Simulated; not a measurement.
# TiO2 (Anatase): the gap up the ladder of methods, part 2 of 3

Aim: the gap of TiO2 (Anatase) at several levels of theory on one structure, with the time that each takes.

Density functionals, hybrids and G0W0, plane waves, PAW. Known limits of the many-body steps: finite bands, screening cutoff and k mesh; no spin-orbit coupling in G0W0.

So far. Step 4 (r2SCAN on the 8×8×8 mesh): Over mesh and listed points the gap is 2.502 eV, from k = (0.000, 0.000, 0.450) to k = Γ. The least direct gap found is 2.858 eV, at k = (0.250, 0.250, -0.250). On the 8×8×8 mesh alone the same run gives 2.547 eV, so that mesh misses an edge of r2SCAN: 2.547 − 2.502 = +0.045 eV. r2SCAN against PBE: 2.502 − 2.121 = +0.381 eV. The runs also differ in plane-wave cutoff (420 eV and 500 eV), so how much of this comes from the functional alone is not known.

In doubt: masses and optical values from hybrid runs of this build are listed as unsure (step 9), which bears on the screening that GW takes from such a start.

## Step 6: PBE0 on the 6×6×6 mesh

PBE0 mixes in a quarter of exact exchange at all distances.

This step: DFT, PBE0, plane waves, PAW.

File input.yaml:

```yaml
crystal:
  lattice:
    - [-1.8921, 1.8921, 4.7573]
    - [1.8921, -1.8921, 4.7573]
    - [1.8921, 1.8921, -4.7573]
  atoms:
    - { symbol: Ti, position: [0.0, 0.0, 0.0] }
    - { symbol: Ti, position: [0.75, 0.25, 0.5] }
    - { symbol: O, position: [0.2081, 0.2081, 0.0] }
    - { symbol: O, position: [0.9581, 0.4581, 0.5] }
    - { symbol: O, position: [0.5419, 0.0419, 0.5] }
    - { symbol: O, position: [0.7919, 0.7919, 0.0] }
kpoints:
  mp_grid: { grid: [6, 6, 6] }
  band_path:
    path:
      - [0.0, 0.0, 0.0]
      - [0.0, 0.0, 0.5]
      - [0.25, 0.25, 0.25]
      - [0.0, 0.5, 0.0]
      - [0.5, 0.5, -0.5]
      - [0.28954641, 0.71045359, -0.28954641]
      - [-0.28954641, 0.28954641, 0.28954641]
      - [-0.07909283, 0.07909283, 0.5]
      - [0.0, 0.0, 0.45]
      - [0.25, 0.25, -0.25]
    npoints: 1
hamiltonian:
  xc: pbe0
scf:
  occupations: { method: fixed }
  n_extra_bands: 6
output:
  eigenvalues: true
  write_density: true
  write_potential: true
  elf: true
  volumetric_format: npy
```

Launch:

```bash
> dft run input.yaml --threads 3 --pin off --max-ram 64512MiB --backend cuda --events-out ev --progress --plain --runs-dir out --devices 1 --max-vram 24GiB  # rebuilt from the run's record
```

Numbers of over 12 decimals in the logs are rounded to 6 here.

Output:

```text
[...]
GPUs: using 1 of 1 available (devices: 1).
[...]
GPU FFT provider: cuFFT
GPU libraries: cuBLAS 13.8.2, cuFFT 12.4.0, cuSOLVER 12.3.4
Crystal: 6 atoms, lattice volume = 68.125 Å³
Basis set: ecut = 420 eV, 1315 PW (Γ)
Bands: 30, of which v1, the nominal top of the filled ones, is band 24 counted from 1 (23 counted from 0)
Symmetry: 16 space group operations
[...]
k-points: 30 of 216
[...]
Fermi energy:    5.892339 eV
[...]
--- Band table (eV; the first three rows and the last of 30) ---
  k-point 0: bands = [... 20 lower, 5.1423, 5.1423, 5.4475, 5.4475, 10.3000, 11.1884, 12.4123, 12.4123, ... 2 higher]
  k-point 1: bands = [... 20 lower, 4.4686, 4.6892, 5.2174, 5.6642, 11.2989, 11.3198, 11.5468, 12.0794, ... 2 higher]
  k-point 2: bands = [... 20 lower, 3.6399, 4.9151, 5.2909, 5.8269, 11.4074, 11.6316, 11.8873, 12.2421, ... 2 higher]
  k-point 29: bands = [... 20 lower, 4.5352, 4.5352, 5.8244, 5.8244, 10.7290, 10.7290, 12.2559, 12.2559, ... 2 higher]
[key lines of the parts left out:]
Free energy (F): -7276.825133 eV
```

Wall time 32 s (1 × NVIDIA H100 80GB HBM3 (shared by 3 runs) with 3 threads of AMD EPYC 7R13 (Zen 3), shared host); peak memory 1.8 GiB.

Numbers from this step:

* gap: 4.356 eV
* valence top at: k = (0.000, 0.000, 0.450)
* conduction bottom at: Γ
* least direct gap: 4.718 eV
* exact-exchange fraction: 0.25

Over mesh and listed points the gap is 4.356 eV, from k = (0.000, 0.000, 0.450) to k = Γ. The least direct gap found is 4.718 eV, at k = (0.250, 0.250, -0.250). On the 6×6×6 mesh alone the same run gives 4.408 eV, so that mesh misses an edge of PBE0: 4.408 − 4.356 = +0.052 eV. PBE0 against HSE06: 4.356 − 3.613 = +0.743 eV, with the same mesh, files and cutoff, and both edges at the same k points.

## Step 7: DDH-PBE0 on the 6×6×6 mesh

The input asks for a share of exact exchange of one over the crystal's ε∞, which the program works out first.

This step: DFT, dielectric-dependent PBE0 (fraction 1/eps_inf of PBE), plane waves, PAW.

input.yaml: that of step 6 with these lines changed.

```diff
@@ -12,2 +12,3 @@
     - { symbol: O, position: [0.7919, 0.7919, 0.0] }
+  host: atoms
 kpoints:
@@ -28,3 +29,6 @@
 hamiltonian:
-  xc: pbe0
+  xc:
+    exchange: pbe
+    correlation: pbe
+    exx: { coeff: inverse_dielectric }
 scf:
```

Output:

```text
[...]
the fraction of exact exchange is that of a crystal of Ti2O4
GPUs: using 1 of 1 available (devices: 1).
[...]
a weight of exact exchange comes from the crystal, and the text's number only plans the run
Solving k-mesh 4×4×4 for the fraction of exact exchange
[...]
Fermi energy:    6.458539 eV
[...]
--- Band table (eV; the first three rows and the last of 30) ---
  k-point 0: bands = [... 20 lower, 5.7163, 5.7163, 6.0226, 6.0226, 9.9407, 10.7739, 11.9725, 11.9725, ... 2 higher]
  k-point 1: bands = [... 20 lower, 5.0797, 5.2827, 5.8062, 6.2349, 10.8816, 10.9363, 11.1522, 11.6506, ... 2 higher]
  k-point 2: bands = [... 20 lower, 4.2865, 5.5041, 5.8777, 6.3932, 10.9924, 11.2336, 11.4526, 11.8008, ... 2 higher]
  k-point 29: bands = [... 20 lower, 5.1529, 5.1529, 6.3865, 6.3865, 10.3432, 10.3432, 11.7870, 11.7870, ... 2 higher]
[key lines of the parts left out:]
Free energy (F): -7276.983149 eV
```

Run time: 38 s. Hardware: 1 × NVIDIA H100 80GB HBM3 (shared by 3 runs) with 3 threads; peak memory 2 GiB; 82 s of CPU time.

Numbers from this step:

| Item | Value |
| --- | --- |
| gap | 3.432 eV |
| valence top at | k = (0.000, 0.000, 0.450) |
| conduction bottom at | Γ |
| least direct gap | 3.786 eV |
| exact-exchange fraction | 0.1513 |

Over mesh and listed points the gap is 3.432 eV, from k = (0.000, 0.000, 0.450) to k = Γ. The least direct gap found is 3.786 eV, at k = (0.250, 0.250, -0.250). On the 6×6×6 mesh alone the same run gives 3.482 eV, so that mesh misses an edge of DDH-PBE0: 3.482 − 3.432 = +0.050 eV. DDH-PBE0 against PBE0: 3.432 − 4.356 = −0.924 eV, with the same mesh, files and cutoff, and both edges at the same k points.

## Step 8: G0W0@PBE, 6×6×6 mesh, 539 empty bands, screening to 230 eV

G0W0 replaces the xc potential by a self-energy built once from the orbitals of the start. Levels are corrected in the window of bands that the input names, at points of the mesh.

This step: G0W0 on PBE, plane waves, PAW.

File input.yaml:

```yaml
crystal:
  lattice:
    - [-1.8921, 1.8921, 4.7573]
    - [1.8921, -1.8921, 4.7573]
    - [1.8921, 1.8921, -4.7573]
  atoms:
    - { symbol: Ti, position: [0.0, 0.0, 0.0] }
    - { symbol: Ti, position: [0.75, 0.25, 0.5] }
    - { symbol: O, position: [0.2081, 0.2081, 0.0] }
    - { symbol: O, position: [0.9581, 0.4581, 0.5] }
    - { symbol: O, position: [0.5419, 0.0419, 0.5] }
    - { symbol: O, position: [0.7919, 0.7919, 0.0] }
kpoints:
  mp_grid: { grid: [6, 6, 6] }
hamiltonian:
  xc: pbe
scf:
  occupations: { method: fixed }
gw:
  n_empty_bands: 539
  ecut_chi: 230.0
  qp_bands: [v2, c2]
  qp_kpoints: band_edges
  screening: { model: contour_deformation }
```

Output:

```text
GPUs: using 1 of 1 available (devices: 1).
[...]
GPU FFT provider: cuFFT
GPU libraries: cuBLAS 13.8.2, cuFFT 12.4.0, cuSOLVER 12.3.4
Crystal: 6 atoms, lattice volume = 68.125 Å³
Basis set: ecut = 420 eV, 1315 PW (Γ)
Bands: 30, of which v1, the nominal top of the filled ones, is band 24 counted from 1 (23 counted from 0)
Symmetry: 16 space group operations
[...]
k-points: 30 of 216
[...]
1    26     10.3998   -14.3012    -6.6505   -21.9275  0.7074    11.3975    11.3757  root
[...]
29    23      7.2097   -26.1440     4.2603   -21.3790  0.7100     6.6999     6.7050  root
    29    24      7.2097   -26.1440     4.2603   -21.3790  0.7100     6.6999     6.7050  root
    29    25      9.8146   -13.2308    -7.1236   -21.4109  0.7184    10.8952    10.8711  root
    29    26      9.8146   -13.2308    -7.1236   -21.4109  0.7184    10.8952    10.8711  root
[key lines of the parts left out:]
SCF converged after 6 iterations
Free energy (F): -7277.471112 eV
Fermi energy:    7.290149 eV
```

It took 96 s on 1 × NVIDIA H100 80GB HBM3 (shared by 3 runs) with 3 threads; peak memory 3.2 GiB.

Numbers from this step:

- bands summed: 563
- RPA ε∞ on this mesh (eigenvalues): 5.992, 6.546, 6.546
- plane waves in the screening matrix: 559
- G0W0 gap over the corrected points: 3.670 eV
- k of the valence top: 0, 0, -0.5
- k of the conduction bottom: 0, 0, 0
- starting gap on the mesh: 2.167 eV
- Z at the valence top: 0.7038
- Z at the conduction bottom: 0.7279
- least direct G0W0 gap over the corrected points: 4.010 eV

Over 24 of 30 irreducible mesh points the G0W0 gap is 3.670 eV, from k = (0.000, 0.000, -0.500) to k = Γ. The PBE gap of this run on the mesh is 2.167 eV. The two states that bound the G0W0 gap lie that far apart at the start, so the correction of the gap is 3.670 − 2.167 = +1.503 eV.

## Step 9: G0W0@HSE06, 6×6×6 mesh, 539 empty bands, screening to 230 eV

This step: G0W0 on HSE06, plane waves, PAW.

input.yaml: that of step 8 with these lines changed.

```diff
@@ -15,3 +15,3 @@
 hamiltonian:
-  xc: pbe
+  xc: hse06
 scf:
```

Output:

```text
GPUs: using 1 of 1 available (devices: 1).
[...]
GPU FFT provider: cuFFT
GPU libraries: cuBLAS 13.8.2, cuFFT 12.4.0, cuSOLVER 12.3.4
Crystal: 6 atoms, lattice volume = 68.125 Å³
Basis set: ecut = 420 eV, 1315 PW (Γ)
Bands: 30, of which v1, the nominal top of the filled ones, is band 24 counted from 1 (23 counted from 0)
Symmetry: 16 space group operations
[...]
k-points: 30 of 216
[...]
1    25     10.9288   -12.7993    -6.9785   -20.2479  0.7535    11.4022    11.3990  root
     1    26     10.9505   -13.5132    -6.2632   -20.2455  0.7558    11.4225    11.4195  root
[...]
29    23      6.2085   -26.2555     3.8807   -22.4167  0.7571     6.2503     6.2503  root
    29    24      6.2085   -26.2555     3.8807   -22.4167  0.7571     6.2503     6.2503  root
    29    25     10.3685   -12.6008    -6.5863   -19.6579  0.7633    10.8422    10.8393  root
    29    26     10.3685   -12.6008    -6.5863   -19.6579  0.7633    10.8422    10.8393  root
[key lines of the parts left out:]
Free energy (F): -7276.006309 eV
Fermi energy:    6.286607 eV
```

It took 7 min on 1 × NVIDIA H100 80GB HBM3 (shared by 3 runs) with 3 threads; peak memory 3.7 GiB.

Numbers from this step:

```
bands summed                                    : 563
RPA ε∞ on this mesh (eigenvalues)               : 4.407, 4.638, 4.638
plane waves in the screening matrix             : 559
G0W0 gap over the corrected points              : 4.069 eV
k of the valence top                            : 0, 0, -0.5
k of the conduction bottom                      : 0, 0, 0
starting gap on the mesh                        : 3.665 eV
Z at the valence top                            : 0.7521
Z at the conduction bottom                      : 0.7717
least direct G0W0 gap over the corrected points : 4.427 eV
```

Over 21 of 30 irreducible mesh points the G0W0 gap is 4.069 eV, from k = (0.000, 0.000, -0.500) to k = Γ. The HSE06 gap of this run on the mesh is 3.665 eV. The two states that bound the G0W0 gap lie that far apart at the start, so the correction of the gap is 4.069 − 3.665 = +0.404 eV. G0W0@HSE06 against G0W0@PBE with 563 bands: 4.069 − 3.670 = +0.399 eV, with the same mesh, files and cutoffs, and both edges at the same k points.

## Step 10: G0W0@LDA, 6×6×6 mesh, 539 empty bands, screening to 230 eV

This step: G0W0 on LDA, plane waves, PAW.

input.yaml: that of step 9 with these lines changed.

```diff
@@ -15,3 +15,3 @@
 hamiltonian:
-  xc: hse06
+  xc: lda
 scf:
```

Output:

```text
GPUs: using 1 of 1 available (devices: 1).
[...]
GPU FFT provider: cuFFT
GPU libraries: cuBLAS 13.8.2, cuFFT 12.4.0, cuSOLVER 12.3.4
Crystal: 6 atoms, lattice volume = 68.125 Å³
Basis set: ecut = 420 eV, 1315 PW (Γ)
Bands: 30, of which v1, the nominal top of the filled ones, is band 24 counted from 1 (23 counted from 0)
Symmetry: 16 space group operations
[...]
k-points: 30 of 216
[...]
1    26      9.9495   -14.3148    -6.6924   -22.2051  0.7078    11.1820    11.1474  root
[...]
29    23      6.8278   -26.0521     4.1661   -21.5018  0.7092     6.4407     6.4436  root
    29    24      6.8278   -26.0521     4.1661   -21.5018  0.7092     6.4407     6.4436  root
    29    25      9.3418   -13.2121    -7.1940   -21.7319  0.7194    10.7078    10.6676  root
    29    26      9.3418   -13.2121    -7.1940   -21.7319  0.7194    10.7078    10.6676  root
[key lines of the parts left out:]
SCF converged after 7 iterations
Free energy (F): -7130.421459 eV
Fermi energy:    6.910588 eV
```

It took 72 s on 1 × NVIDIA H100 80GB HBM3 (shared by 3 runs) with 3 threads; peak memory 2.9 GiB; 2.2 min of CPU time.

Numbers from this step:

```
bands summed                                    : 563
RPA ε∞ on this mesh (eigenvalues)               : 6.198, 6.773, 6.773
plane waves in the screening matrix             : 559
G0W0 gap over the corrected points              : 3.725 eV
k of the valence top                            : 0, 0, -0.5
k of the conduction bottom                      : 0, 0, 0
starting gap on the mesh                        : 2.061 eV
Z at the valence top                            : 0.7032
Z at the conduction bottom                      : 0.7291
least direct G0W0 gap over the corrected points : 4.067 eV
```

Over 23 of 30 irreducible mesh points the G0W0 gap is 3.725 eV, from k = (0.000, 0.000, -0.500) to k = Γ. The LDA gap of this run on the mesh is 2.061 eV. The two states that bound the G0W0 gap lie that far apart at the start, so the correction of the gap is 3.725 − 2.061 = +1.664 eV. G0W0@LDA against G0W0@HSE06 with 563 bands: 3.725 − 4.069 = −0.344 eV, with the same mesh, files and cutoffs, and both edges at the same k points.

(Continued in part 3 of 3.)

[Paths, hosts, dates, memory and timing lines, banners, echoed tables and standing remarks are left out of the program output.]

[Logs are printed without paths, hosts, clocks, repeated set-up lines and the standing remarks that a program may print on its own settings, such as how far it seeks lower states.]

[Runs of the session that timed out or met a known fault of the program may be left out.]

[Cells called generated may have been cut or substituted from an entry of the Crystallography Open Database or the Materials Project.]

[Hosts, paths, dates, database ids (printed as entryN), source tags and the programs' standing remarks are cut or masked in the printed files.]

[Where an RPA ε∞ is given, it is that of the G0W0 mesh and is not shown converged in it. Names of k-points follow the symmetry that the program found, which can be lower than the space group named. Band edges on a path are those of the sampled points; other points can move an edge, and change direct to indirect where valleys lie close.]

[Hybrid gaps are those of their k-mesh and are not shown converged in it.]
